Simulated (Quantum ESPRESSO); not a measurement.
# CaF2 (Fm-3m): a volume series of phonon spectra

Wanted: mode Grüneisen parameters of CaF2 and a free-energy fit over volumes.

Experimental results on record:
- heat capacity C_P per formula unit 68.7 J/mol/K near room temperature (given in “High-Throughput Prediction of Finite-Temperature Properties using the Quasi-Harmonic Approximation”, 2016, arXiv:1603.06924)

Program: Quantum ESPRESSO 7.5. Level of theory: DFT PBE, scalar-relativistic, plane waves, GBRV ultrasoft pseudopotentials. Results are calculated unless marked as measured.

## Step 1: The starting structure

The structure is cubic, space group Fm-3m (No. 225). Conventional cell: a = 5.462 Å, b = 5.462 Å, c = 5.462 Å, α = 90.00°, β = 90.00°, γ = 90.00°. Ca has 8 F at 2.37 Å nearest. Nearest to F lie 4 Ca at 2.37 Å. Farther neighbours and most contacts between anions are not listed.

## Step 2: Probe on a coarse mesh

Before spending time, one coarse run tells the gap and the pressure of the starting cell.

probe.in

```
&control
   calculation = 'scf'
   prefix = 'x'
   outdir = './tmp'
   pseudo_dir = './pseudo'
   tprnfor = .true.
   tstress = .true.
   verbosity = 'high'
/
&system
   ibrav = 0
   nat = 3
   ntyp = 2
   ecutwfc = 45.0
   ecutrho = 270.0
   occupations = 'smearing'
   smearing = 'gaussian'
   degauss = 0.01
/
&electrons
   conv_thr = 1.0d-07
   mixing_beta = 0.7
   electron_maxstep = 100
/
ATOMIC_SPECIES
 Ca     40.0780  Ca.upf
 F      18.9984  F.upf
CELL_PARAMETERS angstrom
     0.000000000    2.731000000    2.731000000
     2.731000000    0.000000000    2.731000000
     2.731000000    2.731000000    0.000000000
ATOMIC_POSITIONS crystal
 Ca     0.000000000   0.000000000   0.000000000
 F      0.250000000   0.250000000   0.250000000
 F      0.750000000   0.750000000   0.750000000
K_POINTS automatic
 6 6 6 0 0 0
```

Command:

```bash
$ OMP_NUM_THREADS=1 mpirun -n 4 pw.x -nk 4 -in probe.in > probe.out
```

The program printed:

```text
Program PWSCF v.7.5

     This program is part of the open-source Quantum ESPRESSO suite
     for quantum simulation of materials; please cite
         "P. Giannozzi et al., J. Phys.:Condens. Matter 21 395502 (2009);
         "P. Giannozzi et al., J. Phys.:Condens. Matter 29 465901 (2017);
         "P. Giannozzi et al., J. Chem. Phys. 152 154105 (2020);
     in publications or presentations arising from this work. More details at

     Message from routine setup:
     using ibrav=0 with symmetry is DISCOURAGED, use correct ibrav instead

     G-vector sticks info
     --------------------
     sticks:   dense  smooth     PW     G-vecs:    dense   smooth      PW
     Sum        1003     661    199                20539    11191    1917

     Using Slab Decomposition

     bravais-lattice index     =            0
     lattice parameter (alat)  =       7.2985  a.u.
     unit-cell volume          =     274.9107 (a.u.)^3
     number of atoms/cell      =            3
     number of atomic types    =            2
     number of electrons       =        24.00
     number of Kohn-Sham states=           16
     kinetic-energy cutoff     =      45.0000  Ry
     charge density cutoff     =     270.0000  Ry
     scf convergence threshold =      1.0E-07
     mixing beta               =       0.7000
     number of iterations used =            8  plain     mixing
     Exchange-correlation=  SLA  PW   PBX  PBC
                           (   1   4   3   4   0   0   0)

     celldm(1)=   7.298533  celldm(2)=   0.000000  celldm(3)=   0.000000
     celldm(4)=   0.000000  celldm(5)=   0.000000  celldm(6)=   0.000000

     crystal axes: (cart. coord. in units of alat)
               a(1) = (   0.000000   0.707107   0.707107 )
               a(2) = (   0.707107   0.000000   0.707107 )
               a(3) = (   0.707107   0.707107   0.000000 )

     reciprocal axes: (cart. coord. in units 2 pi/alat)
               b(1) = ( -0.707107  0.707107  0.707107 )
               b(2) = (  0.707107 -0.707107  0.707107 )
               b(3) = (  0.707107  0.707107 -0.707107 )

     PseudoPot. # 1 for Ca read from file:
     ./pseudo/Ca.upf
     Pseudo is Ultrasoft + core correction, Zval = 10.0
     Using radial grid of  845 points,  6 beta functions with:
                l(1) =   0
                l(2) =   0
                l(3) =   1
                l(4) =   1
                l(5) =   2
                l(6) =   2
     Q(r) pseudized with  8 coefficients,  rinner =    1.500   1.500   1.500
                                                       1.500   1.500

     PseudoPot. # 2 for F  read from file:
     ./pseudo/F.upf
     Pseudo is Ultrasoft, Zval =  7.0
     Using radial grid of  799 points,  4 beta functions with:
                l(1) =   0
                l(2) =   0
                l(3) =   1
                l(4) =   1
     Q(r) pseudized with  8 coefficients,  rinner =    0.950   0.950   0.950

     atomic species   valence    mass     pseudopotential
     Ca               10.00    40.07800     Ca( 1.00)
     F                 7.00    18.99840     F ( 1.00)

     48 Sym. Ops., with inversion, found

                                    s                        frac. trans.

      isym =  1     identity

 cryst.   s( 1) = (     1          0          0      )
                  (     0          1          0      )
                  (     0          0          1      )

 cart.    s( 1) = (  1.0000000 -0.0000000  0.0000000 )
                  ( -0.0000000  1.0000000  0.0000000 )
                  ( -0.0000000  0.0000000  1.0000000 )

      isym =  2     180 deg rotation - cart. axis [0,0,1]

 cryst.   s( 2) = (     0          1         -1      )
                  (     1          0         -1      )
                  (     0          0         -1      )

 cart.    s( 2) = ( -1.0000000  0.0000000  0.0000000 )
                  (  0.0000000 -1.0000000  0.0000000 )
                  (  0.0000000 -0.0000000  1.0000000 )

      isym =  3     180 deg rotation - cart. axis [0,1,0]

 cryst.   s( 3) = (     0         -1          1      )
                  (     0         -1          0      )
                  (     1         -1          0      )

 cart.    s( 3) = ( -1.0000000 -0.0000000 -0.0000000 )
                  (  0.0000000  1.0000000 -0.0000000 )
                  (  0.0000000  0.0000000 -1.0000000 )

      isym =  4     180 deg rotation - cart. axis [1,0,0]

 cryst.   s( 4) = (    -1          0          0      )
                  (    -1          0          1      )
                  (    -1          1          0      )

 cart.    s( 4) = (  1.0000000  0.0000000 -0.0000000 )
                  ( -0.0000000 -1.0000000 -0.0000000 )
                  ( -0.0000000 -0.0000000 -1.0000000 )

      isym =  5     180 deg rotation - cart. axis [1,1,0]

 cryst.   s( 5) = (    -1          0          1      )
[...]
cart.    s( 5) = ( -0.0000000  1.0000000 -0.0000000 )
[...]
isym =  6     180 deg rotation - cart. axis [1,-1,0]

 cryst.   s( 6) = (     0         -1          0      )
[...]
cart.    s( 6) = (  0.0000000 -1.0000000 -0.0000000 )
[...]
isym =  7      90 deg rotation - cart. axis [0,0,-1]

 cryst.   s( 7) = (     0          1          0      )
[...]
cart.    s( 7) = (  0.0000000  1.0000000  0.0000000 )
[...]
isym =  8      90 deg rotation - cart. axis [0,0,1]

 cryst.   s( 8) = (     1          0         -1      )
[...]
cart.    s( 8) = ( -0.0000000 -1.0000000  0.0000000 )
[...]
isym =  9     180 deg rotation - cart. axis [1,0,1]

 cryst.   s( 9) = (    -1          1          0      )
[...]
cart.    s( 9) = (  0.0000000  0.0000000  1.0000000 )
[...]
isym = 10     180 deg rotation - cart. axis [-1,0,1]

 cryst.   s(10) = (     0          0         -1      )
[...]
cart.    s(10) = ( -0.0000000  0.0000000 -1.0000000 )
[...]
isym = 11      90 deg rotation - cart. axis [0,1,0]

 cryst.   s(11) = (     0          0          1      )
[...]
cart.    s(11) = ( -0.0000000 -0.0000000  1.0000000 )
[...]
isym = 12      90 deg rotation - cart. axis [0,-1,0]

 cryst.   s(12) = (     1         -1          0      )
[...]
cart.    s(12) = (  0.0000000 -0.0000000 -1.0000000 )
[...]
isym = 13     180 deg rotation - cart. axis [0,1,1]

[...]
occupation numbers
     1.0000   1.0000   1.0000   1.0000   1.0000   1.0000   1.0000   1.0000
     1.0000   1.0000   1.0000   1.0000   0.0000   0.0000   0.0000   0.0000

          k =-0.3536-0.3536 0.3536 (  1404 PWs)   bands (ev):

   -32.6427 -16.6846 -16.2139 -13.6510 -13.6510 -13.1158   1.8630   1.8630
     2.0840   2.1322   2.5340   2.5340  12.7534  12.7534  13.1162  14.3222

     occupation numbers
     1.0000   1.0000   1.0000   1.0000   1.0000   1.0000   1.0000   1.0000
     1.0000   1.0000   1.0000   1.0000   0.0000   0.0000   0.0000   0.0000

          k = 0.2357 0.0000-0.0000 (  1391 PWs)   bands (ev):

[...]
occupation numbers
[...]
k = 0.3536 0.1179-0.1179 (  1400 PWs)   bands (ev):

[...]
occupation numbers
[...]
k =-0.2357-0.4714 0.4714 (  1411 PWs)   bands (ev):

[...]
occupation numbers
[...]
k =-0.1179-0.3536 0.3536 (  1407 PWs)   bands (ev):

[...]
occupation numbers
[...]
k = 0.0000-0.2357 0.2357 (  1380 PWs)   bands (ev):

[...]
occupation numbers
[...]
k = 0.4714 0.0000-0.0000 (  1379 PWs)   bands (ev):

[...]
occupation numbers
[...]
k =-0.1179-0.5893 0.5893 (  1402 PWs)   bands (ev):

[...]
occupation numbers
[...]
k =-0.0000-0.4714 0.4714 (  1420 PWs)   bands (ev):

[...]
occupation numbers
[...]
k =-0.7071 0.0000 0.0000 (  1388 PWs)   bands (ev):

[...]
occupation numbers
[...]
k =-0.2357-0.4714 0.7071 (  1392 PWs)   bands (ev):

[...]
occupation numbers
[...]
k =-0.1179-0.3536 0.5893 (  1404 PWs)   bands (ev):

   -32.6344 -16.5809 -16.4688 -13.6933 -13.3614 -13.2390   1.2821   1.3144
     2.2082   2.3692   3.0338   3.0860  11.9293  13.0167  13.2689  13.4933

     occupation numbers
     1.0000   1.0000   1.0000   1.0000   1.0000   1.0000   1.0000   1.0000
     1.0000   1.0000   1.0000   1.0000   0.0000   0.0000   0.0000   0.0000

          k =-0.7071 0.2357 0.0000 (  1404 PWs)   bands (ev):

   -32.6317 -16.7269 -16.3367 -13.7147 -13.4746 -13.0994   0.9162   1.4520
     2.0176   2.6587   3.0658   3.3083  11.7214  13.0650  13.2160  13.6392

     occupation numbers
     1.0000   1.0000   1.0000   1.0000   1.0000   1.0000   1.0000   1.0000
     1.0000   1.0000   1.0000   1.0000   0.0000   0.0000   0.0000   0.0000

     the Fermi energy is     9.7049 ev

!    total energy              =    -172.70928732 Ry
     estimated scf accuracy    <       0.00000002 Ry
     smearing contrib. (-TS)   =      -0.00000000 Ry
     internal energy E=F+TS    =    -172.70928732 Ry

     The total energy is F=E-TS. E is the sum of the following terms:
     one-electron contribution =     -68.27625733 Ry
     hartree contribution      =      46.48545053 Ry
     xc contribution           =     -30.86650316 Ry
     ewald contribution        =    -120.05197736 Ry

     convergence has been achieved in   7 iterations

     Forces acting on atoms (cartesian axes, Ry/au):

     atom    1 type  1   force =    -0.00000000   -0.00000000   -0.00000000
     atom    2 type  2   force =    -0.00000000   -0.00000000    0.00000000
     atom    3 type  2   force =     0.00000000    0.00000000   -0.00000000
     The non-local contrib.  to forces
     atom    1 type  1   force =     0.00000000   -0.00000000    0.00000000
     atom    2 type  2   force =    -0.00000000   -0.00000000    0.00000000
     atom    3 type  2   force =     0.00000000    0.00000000    0.00000000
     The ionic contribution  to forces
     atom    1 type  1   force =     0.00000000    0.00000000    0.00000000
     atom    2 type  2   force =     0.00000000    0.00000000    0.00000000
     atom    3 type  2   force =    -0.00000000    0.00000000    0.00000000
     The local contribution  to forces
     atom    1 type  1   force =     0.00000000    0.00000000    0.00000000
     atom    2 type  2   force =    -0.00000000   -0.00000000   -0.00000000
     atom    3 type  2   force =    -0.00000000   -0.00000000   -0.00000000
     The core correction contribution to forces
     atom    1 type  1   force =     0.00000000    0.00000000    0.00000000
     atom    2 type  2   force =     0.00000000    0.00000000    0.00000000
     atom    3 type  2   force =     0.00000000    0.00000000    0.00000000
     The Hubbard contrib.    to forces
     atom    1 type  1   force =     0.00000000    0.00000000    0.00000000
     atom    2 type  2   force =     0.00000000    0.00000000    0.00000000
     atom    3 type  2   force =     0.00000000    0.00000000    0.00000000
     The SCF correction term to forces
     atom    1 type  1   force =    -0.00000000    0.00000000   -0.00000000
     atom    2 type  2   force =    -0.00000000   -0.00000000   -0.00000000
     atom    3 type  2   force =    -0.00000000    0.00000000   -0.00000000

     Total force =     0.000000     Total SCF correction =     0.000000

     Computing stress (Cartesian axis) and pressure

          total   stress  (Ry/bohr**3)                   (kbar)     P=       20.68
   0.00014057   0.00000000   0.00000000           20.68        0.00        0.00
   0.00000000   0.00014057  -0.00000000            0.00       20.68       -0.00
   0.00000000  -0.00000000   0.00014057            0.00       -0.00       20.68

     kinetic stress (kbar)  20237.08      0.00      0.00
                               -0.00  20237.08      0.00
                                0.00      0.00  20237.08

     local   stress (kbar)  -5462.80     -0.00     -0.00
                               -0.00  -5462.80     -0.00
                               -0.00     -0.00  -5462.80

     nonloc. stress (kbar)   3546.50      0.00     -0.00
                                0.00   3546.50     -0.00
                               -0.00     -0.00   3546.50

     hartree stress (kbar)   8291.47      0.00      0.00
                                0.00   8291.47     -0.00
                                0.00     -0.00   8291.47

     exc-cor stress (kbar)  -4268.99      0.00      0.00
                                0.00  -4268.99     -0.00
                                0.00     -0.00  -4268.99

     corecor stress (kbar)   -909.26      0.00     -0.00
                                0.00   -909.26      0.00
                               -0.00      0.00   -909.26

     ewald   stress (kbar) -21413.32      0.00     -0.00
                                0.00 -21413.32      0.00
                               -0.00      0.00 -21413.32

     hubbard stress (kbar)      0.00      0.00      0.00
                                0.00      0.00      0.00
                                0.00      0.00      0.00

     DFT-D   stress (kbar)      0.00      0.00      0.00
[...]
XDM     stress (kbar)      0.00      0.00      0.00
[...]
dft-nl  stress (kbar)      0.00      0.00      0.00
                                0.00      0.00      0.00
                                0.00      0.00      0.00

     TS-vdW  stress (kbar)      0.00      0.00      0.00
                                0.00      0.00      0.00
                                0.00      0.00      0.00

     MDB     stress (kbar)      0.00      0.00      0.00
                                0.00      0.00      0.00
                                0.00      0.00      0.00

     3D-RISM stress (kbar)      0.00      0.00      0.00
                                0.00      0.00      0.00
                                0.00      0.00      0.00

     Writing all to output data dir ./tmp/x.save/ :
     XML data file, charge density, pseudopotentials, collected wavefunctions

   JOB DONE.
```

The job ended after 4 s (4 MPI ranks of Arm Neoverse N1, shared host; 15 s of CPU time).

Numbers from this step:

* volume per atom: 13.58 Å³
* pressure: 2.068 GPa
* gap on the k-mesh: 7.290 eV

The start is under 2.1 GPa at this level and looks like an insulator or semiconductor on this mesh.

(Part 1 of 8 ends here.)

[Logs are printed without paths, hosts, clocks, repeated set-up lines and the standing remarks that a program may print on its own settings, such as how far it seeks lower states.]

[Hosts, paths, dates, database ids (printed as entryN), source tags and the programs' standing remarks are cut or masked in the printed files.]

[A step with changed settings may run another functional than the one named; its input shows which.]

[Of the runs on displaced cells, only some may be shown.]
